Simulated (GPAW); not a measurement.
# Magnetic state of BaFeO3 from several starts, part 2 of 2

Does BaFeO3 prefer parallel or opposed moments, or none?

GPAW 26.7.0; PBE with U = 4.5 eV on Fe d; plane waves with GPAW's PAW setups, scalar-relativistic.

So far, largest spin moment in the augmentation sphere (μB): step 2 (run 1 (ferro +)) 3.92; step 3 (run 2 (antiferro q=(1/2,1/2,1/2) +-)) 3.92.

### Step 4. Order 3, typed as antiferro q=(0,1/2,1/2) +-

Another pattern of signs weighs the neighbour shells otherwise.

This order needs a doubled cell of 10 atoms. Its mesh is chosen so that both cells sample the same points.

Contents of order3.py:

```python
import json
import numpy as np
from ase import Atoms
from ase.parallel import paropen, parprint
from gpaw import GPAW

atoms = Atoms(['Ba', 'Ba', 'Fe', 'Fe', 'O', 'O', 'O', 'O', 'O', 'O'],
    cell=[[3.95156667, 0.0, 0.0],
         [0.0, 7.90313335, 0.0],
         [0.0, 3.95156667, 3.95156667]],
    scaled_positions=[[0.0, 0.0, 0.0],
         [0.0, 0.5, 0.0],
         [0.5, 0.0, 0.5],
         [0.5, 0.5, 0.5],
         [0.0, 0.0, 0.5],
         [0.0, 0.5, 0.5],
         [0.5, 0.75, 0.5],
         [0.5, 0.25, 0.5],
         [0.5, 0.25, 0.0],
         [0.5, 0.75, 0.0]],
    pbc=True,
    magmoms=[0.0, 0.0, 4.0, -4.0, 0.0, 0.0, 0.0, 0.0, 0.0, 0.0])
atoms.calc = GPAW(mode={'name': 'pw', 'ecut': 700},
    xc='PBE',
    kpts={'size': (6, 3, 6), 'gamma': True},
    occupations={'name': 'fermi-dirac', 'width': 0.05},
    convergence={'density': 1e-05, 'energy': 1e-05},
    maxiter=200,
    setups={'Fe': ':d,4.5'},
    symmetry={'tolerance': 1e-4},
    txt='order3.txt')
e = atoms.get_potential_energy(force_consistent=True)
res = {'free_energy': e, 'energy_sigma0': atoms.get_potential_energy(), 'fermi_energy': atoms.calc.get_fermi_level()}
res['moments'] = atoms.get_magnetic_moments().tolist()
res['total'] = atoms.get_magnetic_moment()
parprint('site moments (muB):', np.round(res['moments'], 3))
parprint(f"total moment: {res['total']:.3f} muB")
parprint(f'free energy: {e:.6f} eV')
atoms.calc.write('order3.gpw')
with paropen('results.json', 'w') as f:
    json.dump(res, f)
```

Launch:

```
> OMP_NUM_THREADS=1 mpirun -n 4 gpaw python order3.py > order3.log
```

Numbers of over 12 decimals in the logs are rounded to 6 here.

The program printed:

```text
site moments (muB): [ 0.    -0.     3.902 -3.902  0.059 -0.059  0.     0.     0.     0.   ]
total moment: 0.000 muB
free energy: -67.668144 eV

--- order3.txt ---
Input parameters:
  mode=PW(ecut=700),
  convergence={'density': 1e-05, 'energy': 1e-05},
  kpts=MonkhorstPack(size=(6, 3, 6), gamma=True),
  maxiter=200,
  occupations=Occupations(name='fermi-dirac', width=0.05),
  setups={'Fe': ':d,4.5'},
[...]
|         32 |         6.752 |     1.000 |         6.752 |     1.000 |
[...]
|         42 |        12.964 |     0.000 |        12.964 |     0.000 |
|         43 |        12.973 |     0.000 |        12.973 |     0.000 |
|         44 |        14.910 |     0.000 |        14.910 |     0.000 |
|        ... |               |           |               |           |
|         47 |        16.235 |     0.000 |        16.235 |     0.000 |

No gap
No difference between direct/indirect transitions

[key lines of the parts left out:]
Free energy:     -67.668144
Converged in 17 steps
dipole moment: (-70.017462, -159.608258, -70.016621)  # |e|*Ang
Fermi level: 7.596
```

It took 2.8 min on 4 MPI ranks of Intel Xeon Platinum 8259CL at 2.50GHz (Skylake/Cascade Lake), shared host; peak memory 1.5 GiB.

Spin moment in the augmentation sphere by atom:

```csv
atom,spin moment in the augmentation sphere (μB)
Ba1,0.00
Ba2,0.00
Fe3,3.90
Fe4,-3.90
O5,0.06
O6,-0.06
O7,0.00
O8,0.00
O9,0.00
O10,0.00
```

This step gave:

| Quantity | Value |
| --- | --- |
| magnetization | 0 μB |
| final state | antiferromagnetic |

It lies 139 meV a seeded atom over the first start, and its largest moment is 3.90 μB against 3.92 μB.

### Step 5. Start 4: antiferro q=(0,0,1/2) +-

Another pattern of signs weighs the neighbour shells otherwise.

The cell is doubled to 10 atoms to hold this order. Its mesh is chosen so that both cells sample the same points.

Contents of order4.py:

```python
import json
import numpy as np
from ase import Atoms
from ase.parallel import paropen, parprint
from gpaw import GPAW

atoms = Atoms(['Ba', 'Ba', 'Fe', 'Fe', 'O', 'O', 'O', 'O', 'O', 'O'],
    cell=[[3.95156667, 0.0, 0.0],
         [0.0, 3.95156667, 0.0],
         [0.0, 0.0, 7.90313335]],
    scaled_positions=[[0.0, 0.0, 0.0],
         [0.0, 0.0, 0.5],
         [0.5, 0.5, 0.25],
         [0.5, 0.5, 0.75],
         [0.0, 0.5, 0.25],
         [0.0, 0.5, 0.75],
         [0.5, 0.0, 0.25],
         [0.5, 0.0, 0.75],
         [0.5, 0.5, 0.0],
         [0.5, 0.5, 0.5]],
    pbc=True,
    magmoms=[0.0, 0.0, 4.0, -4.0, 0.0, 0.0, 0.0, 0.0, 0.0, 0.0])
atoms.calc = GPAW(mode={'name': 'pw', 'ecut': 700},
    xc='PBE',
    kpts={'size': (6, 6, 3), 'gamma': True},
    occupations={'name': 'fermi-dirac', 'width': 0.05},
    convergence={'density': 1e-05, 'energy': 1e-05},
    maxiter=200,
    setups={'Fe': ':d,4.5'},
    symmetry={'tolerance': 1e-4},
    txt='order4.txt')
e = atoms.get_potential_energy(force_consistent=True)
res = {'free_energy': e, 'energy_sigma0': atoms.get_potential_energy(), 'fermi_energy': atoms.calc.get_fermi_level()}
res['moments'] = atoms.get_magnetic_moments().tolist()
res['total'] = atoms.get_magnetic_moment()
parprint('site moments (muB):', np.round(res['moments'], 3))
parprint(f"total moment: {res['total']:.3f} muB")
parprint(f'free energy: {e:.6f} eV')
atoms.calc.write('order4.gpw')
with paropen('results.json', 'w') as f:
    json.dump(res, f)
```

Launch:

```
> OMP_NUM_THREADS=1 mpirun -n 4 gpaw python order4.py > order4.log
```

The program printed:

```text
site moments (muB): [-0.   -0.    3.9  -3.9   0.05 -0.05  0.05 -0.05  0.    0.  ]
total moment: 0.000 muB
free energy: -67.787603 eV

--- order4.txt ---
Input parameters:
  mode=PW(ecut=700),
  convergence={'density': 1e-05, 'energy': 1e-05},
  kpts=MonkhorstPack(size=(6, 6, 3), gamma=True),
  maxiter=200,
  occupations=Occupations(name='fermi-dirac', width=0.05),
  setups={'Fe': ':d,4.5'},
[...]
|         32 |         6.704 |     1.000 |         6.704 |     1.000 |
[...]
|         42 |        12.988 |     0.000 |        12.988 |     0.000 |
|         43 |        12.988 |     0.000 |        12.988 |     0.000 |
|         44 |        14.890 |     0.000 |        14.890 |     0.000 |
|        ... |               |           |               |           |
|         47 |        16.143 |     0.000 |        16.143 |     0.000 |

No gap
No difference between direct/indirect transitions

[key lines of the parts left out:]
Free energy:     -67.787603
Converged in 15 steps
dipole moment: (-70.014589, -70.014589, -70.017016)  # |e|*Ang
Fermi level: 7.658
```

It took 64 s on 4 MPI ranks; peak memory 1.2 GiB; 4.3 min of CPU time.

Read from the output:

* magnetization: 0 μB
* final state: antiferromagnetic
* largest moment: 3.900 μB

It lies 79.7 meV a seeded atom over the first start, and its largest moment is 3.90 μB against 3.92 μB.

### Step 6. Order 5, typed as no spin polarisation

A run without seeds gives the energy of the state without moments.

Contents of nospin.py:

```python
import json
import numpy as np
from ase import Atoms
from ase.parallel import paropen, parprint
from gpaw import GPAW

atoms = Atoms(['Ba', 'Fe', 'O', 'O', 'O'],
    cell=[[3.95156667, 0.0, 0.0],
         [0.0, 3.95156667, 0.0],
         [0.0, 0.0, 3.95156667]],
    scaled_positions=[[0.0, 0.0, 0.0],
         [0.5, 0.5, 0.5],
         [0.0, 0.5, 0.5],
         [0.5, 0.0, 0.5],
         [0.5, 0.5, 0.0]],
    pbc=True)
atoms.calc = GPAW(mode={'name': 'pw', 'ecut': 700},
    xc='PBE',
    kpts={'size': (6, 6, 6), 'gamma': True},
    occupations={'name': 'fermi-dirac', 'width': 0.05},
    convergence={'density': 1e-05, 'energy': 1e-05},
    maxiter=200,
    setups={'Fe': ':d,4.5'},
    symmetry={'tolerance': 1e-4},
    txt='nospin.txt')
e = atoms.get_potential_energy(force_consistent=True)
res = {'free_energy': e, 'energy_sigma0': atoms.get_potential_energy(), 'fermi_energy': atoms.calc.get_fermi_level()}
parprint(f'free energy: {e:.6f} eV')
atoms.calc.write('nospin.gpw')
with paropen('results.json', 'w') as f:
    json.dump(res, f)
```

Launch:

```
> OMP_NUM_THREADS=1 mpirun -n 4 gpaw python nospin.py > nospin.log
```

The program printed:

```text
free energy: -30.868026 eV

--- nospin.txt ---
Input parameters:
  mode=PW(ecut=700),
  convergence={'density': 1e-05, 'energy': 1e-05},
  kpts=MonkhorstPack(size=(6, 6, 6), gamma=True),
  maxiter=200,
  occupations=Occupations(name='fermi-dirac', width=0.05),
  setups={'Fe': ':d,4.5'},
  symmetry=Symmetry(tolerance=0.0001),
  xc=XC(name='PBE')

Diagonalizing LCAO Hamiltonian
Converting LCAO to pw mode
   .---------.
[...]
|          0 |       -17.263 |     2.000 |
|        ... |               |           |
|         11 |         5.423 |     2.000 |
|         12 |         5.423 |     2.000 |
|         13 |         6.273 |     2.000 |
|         14 |         6.273 |     2.000 |
[...]
|         22 |        12.671 |     0.000 |
|         23 |        14.939 |     0.000 |
|         24 |        15.831 |     0.000 |
|         25 |        15.831 |     0.000 |

No gap
No difference between direct/indirect transitions

[key lines of the parts left out:]
Free energy:     -30.868026
Converged in 12 steps
dipole moment: (-35.009162, -35.009162, -35.009162)  # |e|*Ang
Fermi level: 7.403
```

It took 12 s on 4 MPI ranks; peak memory 0.78 GiB.

Numbers from this step:

```
final state : non-magnetic (no spin polarisation)
```

It lies 3105 meV a seeded atom over the first start.

### Step 7. The states side by side

These are free energies at a smearing of 0.05 eV, so its entropy term is in the differences. They are divided by the number of seeded atoms, so that cells of unlike size compare. Wavevectors q in the names are fractions of the reciprocal vectors of the first run's cell.

Orders:

```csv
start,final state,typed order kept,energy over the lowest (meV a seeded atom),largest site moment (μB),net moment (μB a primitive cell),mesh matched,CPU time (s)
ferro +,ferromagnetic,yes,0,3.922,4.117,yes,80.85
"antiferro q=(1/2,1/2,1/2) +-",antiferromagnetic,yes,228,3.916,0,yes,692.3
"antiferro q=(0,1/2,1/2) +-",antiferromagnetic,yes,139.4,3.902,0,yes,675.1
"antiferro q=(0,0,1/2) +-",antiferromagnetic,yes,79.66,3.9,0,yes,256.7
no spin polarisation,non-magnetic,-,3105,0,0,yes,48.75
```

### Step 8. Results

```yaml
lowest_state_found: ferromagnetic (typed ferro +)
largest_site_moment: 3.92 μB
next_state: antiferromagnetic, 79.7 meV a seeded atom higher
run_without_spin_seeds_over_the_lowest: 3105 meV a seeded atom
```

In words: The lowest state found is ferromagnetic, reached from the start ferro +, with moments up to 3.92 μB. The next state costs 80 meV a seeded atom. Under a U a spinless open shell is left with part-filled orbitals, which the U penalises, so its energy is no clean measure of what the moments gain. This is the lowest of 5 finished starts, no proof of the ground state. The net moment is no whole number, as in a metal, where a U can create or inflate moments that the crystal lacks.

[Logs and program files are shortened in this print: banners, set-up blocks, solver, clock and traceback lines can be left out without a mark of their own.]

[Logs are printed without paths, hosts, clocks, repeated set-up lines and the standing remarks that a program may print on its own settings, such as how far it seeks lower states.]

[Hosts, paths, dates, database ids (printed as entryN), source tags and the programs' standing remarks are cut or masked in the printed files.]

[Where a cell is said to come from a database of computed structures, the database is the Materials Project.]
